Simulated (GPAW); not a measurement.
# Cu3N (Pm-3m): G0W0 with GPAW, start to end, part 2 of 2

Wanted: ground state, empty states, screening and self-energy for Cu3N (Pm-3m).

GPAW 26.7.0; PBE and many-body steps on it, plane waves. Known limits of the many-body steps: not at the basis limit; d shell near the gap, gap tends to lie low; coarse k mesh.

So far. Step 3 (Bands along the symmetry lines): The gap is 0.170 eV, as in the run before at this level. Step 4 (Empty states on the mesh, 4×4×4 mesh, 830 bands): On this mesh the gap is 0.170 eV.

The database entry behind the starting cell differs from later determinations by our own check (0.1 to 0.3 % short, probably kX units), so it need not match the best structure at ambient conditions.

**5. Screening and self-energy, 4×4×4 mesh, 381 bands, screening to 210 eV**

G0W0 replaces the xc potential by the self-energy, built once from these orbitals. Only a window of levels is corrected, while the sums run over the empty bands that the input names.

This step: G0W0 on PBE, plane waves, PAW.

Input file run.py:

```python
import json
import numpy as np
from gpaw.mpi import world
from gpaw.response.g0w0 import G0W0

gw = G0W0('full.gpw',
    filename='gw',
    kpts=[0, 7, 8, 9],
    bands=(17, 21),
    ecut=210,
    nbands=381,
    integrate_gamma='WS',
    ppa=True)
gw.calculate()
res = {mode: {k: v for k, v in r.items() if k != 'sigma_eskwn'}
       for mode, r in gw.all_results.items()}

if world.rank == 0:
    with open('result.json', 'w') as f:
        json.dump(res, f, default=lambda x: x.tolist())
```

The run is started by

```sh
$ mpirun -n 4 gpaw python run.py
```

Numbers of over 12 decimals in the logs are rounded to 6 here.

What it wrote:

```text
Using integrator: PointIntegrator
FrequencyGridDescriptor(from 0.000+0.000j to 0.000+27.211j eV, 2 points)
Nonperiodic BCs:  [False False False]
Using integrator: PointIntegrator
FrequencyGridDescriptor(from 0.000+0.000j to 0.000+27.211j eV, 2 points)
Nonperiodic BCs:  [False False False]
  ___  _ _ _
 |   || | | |
 | | || | | |
 |__ ||_____|
 |___|

BZ k-points: Symmetries present (total): 48

  [... matrices ...]
64 k-points: 4 x 4 x 4 Monkhorst-Pack grid + [1/8,1/8,1/8]
10 k-points in the irreducible part of the Brillouin zone
       k-points in crystal coordinates                weights
   0:     0.00000000    0.00000000    0.00000000          1/64
   1:     0.25000000    0.00000000    0.00000000          6/64
   2:     0.25000000    0.25000000    0.00000000         12/64
   3:     0.25000000    0.25000000    0.25000000          8/64
   4:     0.50000000    0.00000000    0.00000000          3/64
   5:     0.50000000    0.25000000    0.00000000         12/64
   6:     0.50000000    0.25000000    0.25000000         12/64
   7:     0.50000000    0.50000000    0.00000000          3/64
   8:     0.50000000    0.50000000    0.25000000          6/64
   9:     0.50000000    0.50000000    0.50000000          1/64

Distributing spins, k-points and bands (1 x 4 x 4) over 4 processes
Number of blocks: 1

Quasi particle states:
k-points (IBZ indices): [0, 7, 8, 9]
Band range: (17, 21)
  [... matrices ...]
Computational parameters:
Plane wave cut-off: 210 eV
Number of bands: 381
Coulomb cutoff: None
Broadening: 0.1 eV

fxc modes: GW
Kernel: RPA
Using Godby-Needs plasmon-pole approximation:
  Fitting energy: i*E0, E0 = 1.000 Hartree
Summing all q:

Calculating screened Coulomb potential
No Coulomb truncation
FrequencyGridDescriptor(from 0.000+0.000j to 0.000+27.211j eV, 2 points)
Removing empty qpoint cache files...

Calculating chi0 body with:
    Ground state adapter containing:
    Number of spins: 1
    Number of kpoints: 64
    Number of irreducible kpoints: 10
    Number of completely occupied states: 19
    Number of partially occupied states: 19
    Occupied states memory: 4.0078125 M / cpu

    Linear response parametrization:
    q_c: [0.0, 0.0, 0.0]
    Number of frequency points: 2
    Planewave cutoff: 210.0
    Number of bands: 381
    Number of planewaves: 389
    Broadening (eta): 1e-06
    comm.size: 4
    kncomm.size: 4
    blockcomm.size: 1

    Memory estimate of potentially large arrays:
        chi0_wGG: 4.617950 M / cpu
Integrating chi0 body.

Symmetries of q_c:
    Direct symmetries (Uq -> q): 48
    Indirect symmetries (TUq -> q): 0
In total 48 allowed symmetries.

  [... matrices ...]
10 groups of equivalent kpoints. 84.375% reduction.

Integral kind: response function
Integrating chi0 head and wings.

Symmetries of q_c:
    Direct symmetries (Uq -> q): 48
    Indirect symmetries (TUq -> q): 0
In total 48 allowed symmetries.

  [... matrices ...]
10 groups of equivalent kpoints. 84.375% reduction.

Integral kind: response function wings

Calculating chi0 body with:
    Ground state adapter containing:
    Number of spins: 1
    Number of kpoints: 64
    Number of irreducible kpoints: 10
    Number of completely occupied states: 19
    Number of partially occupied states: 19
    Occupied states memory: 4.0078125 M / cpu

    Linear response parametrization:
[... the further q-points ...]

Results:
f:      Occupation numbers
eps:     KS-eigenvalues [eV]
vxc:     KS vxc [eV]
exx:     Exact exchange [eV]
sigma:   Self-energies [eV]
dsigma:  Self-energy derivatives
Z:       Renormalization factors
qp:      QP-energies [eV]

k-point 0 (0): (0.000, 0.000, 0.000)                GW
band       f     eps     vxc     exx   sigma  dsigma       Z      qp
                                                                   GW
  17   1.000   3.715 -39.080 -49.278   9.942  -0.474   0.679   3.541
  18   1.000   3.758 -38.735 -48.486   9.427  -0.462   0.684   3.537
  19   0.000   6.565 -32.581 -30.247  -1.528  -0.374   0.728   7.152
  20   0.000  10.857 -18.411 -13.397  -4.552  -0.297   0.771  11.213

k-point 1 (7): (0.500, 0.500, 0.000)                GW
band       f     eps     vxc     exx   sigma  dsigma       Z      qp
                                                                   GW
  17   1.000   4.475 -34.392 -41.986   7.328  -0.414   0.707   4.287
  18   1.000   4.860 -32.931 -40.023   6.897  -0.404   0.712   4.722
  19   0.000   5.721 -15.946 -14.413  -1.757  -0.279   0.782   5.546
  20   0.000   9.122 -16.073 -10.348  -5.231  -0.281   0.781   9.508

k-point 2 (8): (0.500, 0.500, 0.250)                GW
band       f     eps     vxc     exx   sigma  dsigma       Z      qp
                                                                   GW
  17   1.000   4.635 -31.837 -38.502   6.382  -0.395   0.717   4.432
  18   1.000   5.270 -32.839 -39.125   6.108  -0.391   0.719   5.142
  19   0.000   5.973 -13.341 -11.022  -2.561  -0.263   0.792   5.781
  20   0.000   8.612 -18.808 -15.631  -3.007  -0.298   0.770   8.744

k-point 3 (9): (0.500, 0.500, 0.500)                GW
band       f     eps     vxc     exx   sigma  dsigma       Z      qp
                                                                   GW
  17   1.000   5.552 -33.250 -39.155   5.762  -0.386   0.721   5.448
  18   1.000   5.552 -33.250 -39.155   5.762  -0.386   0.721   5.448
  19   0.000   6.329 -10.370  -7.156  -3.473  -0.247   0.802   6.122
  20   0.000   6.329 -10.370  -7.156  -3.473  -0.247   0.802   6.122
```

The job ended after 8.5 min (4 MPI ranks of Intel Xeon Platinum 8559C (Emerald Rapids), shared host; peak memory 1.8 GiB).

This step gave:

```
G0W0 gap on the mesh                         : 0.09832 eV
least direct G0W0 gap on the computed points : 0.6396 eV
Z at the valence top                         : 0.7213
Z at the conduction bottom                   : 0.7821
starting gap on the mesh                     : 0.1697 eV
k of the valence top                         : 0.5, 0.5, 0.5
k of the conduction bottom                   : 0.5, 0.5, 0
```

The gap on the mesh goes from 0.17 eV to 0.10 eV, a correction of −0.07 eV.

Limits: finite bands, cutoff and mesh; d shell near the gap, gap tends to lie low; coarse k mesh. v1 is the top filled band, c1 the lowest empty one. The levels before and after the correction (eV, zero at the valence-band top of each column):

|  | conduction bottom | valence top |
| --- | --- | --- |
| Kohn-Sham | 0.17 | 0.00 |
| G0W0 | 0.10 | 0.00 |

|  | level | energy (eV) |
| --- | --- | --- |
| Kohn-Sham | (0.5 0.5 0) v2 | -1.077 |
| Kohn-Sham | (0.5 0.5 0) v1 | -0.691 |
| Kohn-Sham | (0.5 0.5 0) c1 | 0.170 |
| Kohn-Sham | (0.5 0.5 0) c2 | 3.570 |
| Kohn-Sham | (0.5 0.5 0.5) v2-v1 | 0.000 |
| Kohn-Sham | (0.5 0.5 0.5) c1-c2 | 0.777 |
| G0W0 | (0.5 0.5 0) v2 | -1.161 |
| G0W0 | (0.5 0.5 0) v1 | -0.725 |
| G0W0 | (0.5 0.5 0) c1 | 0.098 |
| G0W0 | (0.5 0.5 0) c2 | 4.060 |
| G0W0 | (0.5 0.5 0.5) v2-v1 | 0.000 |
| G0W0 | (0.5 0.5 0.5) c1-c2 | 0.674 |

**6. Where the time went**

Times are wall times on 4 MPI ranks of Intel Xeon Platinum 8559C (Emerald Rapids), shared host, good to a factor of about two.

| step | time | share | memory (GiB) |
| --- | --- | --- | --- |
| ground state | 7.7 s | 1 % | 0.75 |
| bands along the symmetry lines | 9 s | 2 % | 0.82 |
| empty states on the mesh | 18 s | 3 % | 1.9 |
| screening and self-energy | 8.5 min | 94 % | 1.8 |

**7. What came out**

```yaml
pbe_gap: 0.17 eV, indirect
g0w0_gap_on_the_mesh: 0.10 eV
gw_settings: 4×4×4 mesh, 381 bands, screening to 210 eV, Godby-Needs plasmon pole
known_limits: not at the basis limit; d shell near the gap, gap tends to lie low; coarse k mesh
```

**Reading.** G0W0 moves the gap on the mesh from 0.17 eV to 0.10 eV (−0.07 eV), with Z of 0.72 and 0.78 at the edges. The dearest step here is «screening and self-energy». Bands and cutoff are finite, so the gap is not at the basis limit. The miss can reach some tenths of an eV and take either sign; the mesh is an error of its own. These stock PAW sets were not made for GW. The 4×4×4 mesh is coarse for this cell, which bears on the long-range parts of exchange and screening. A d shell, filled or nearly so, lies near the gap. One-shot GW converges very slowly in bands there, not always from below, and on a semilocal start the gap tends to come out low; starts rich in exact exchange can overshoot instead.

[Paths, hosts, dates, memory and timing lines, banners, echoed tables and standing remarks are left out of the program output.]

[Logs are printed without paths, hosts, clocks, repeated set-up lines and the standing remarks that a program may print on its own settings, such as how far it seeks lower states.]

[Runs of the session that timed out or met a known fault of the program may be left out.]

[Hosts, paths, dates, database ids (printed as entryN), source tags and the programs' standing remarks are cut or masked in the printed files.]
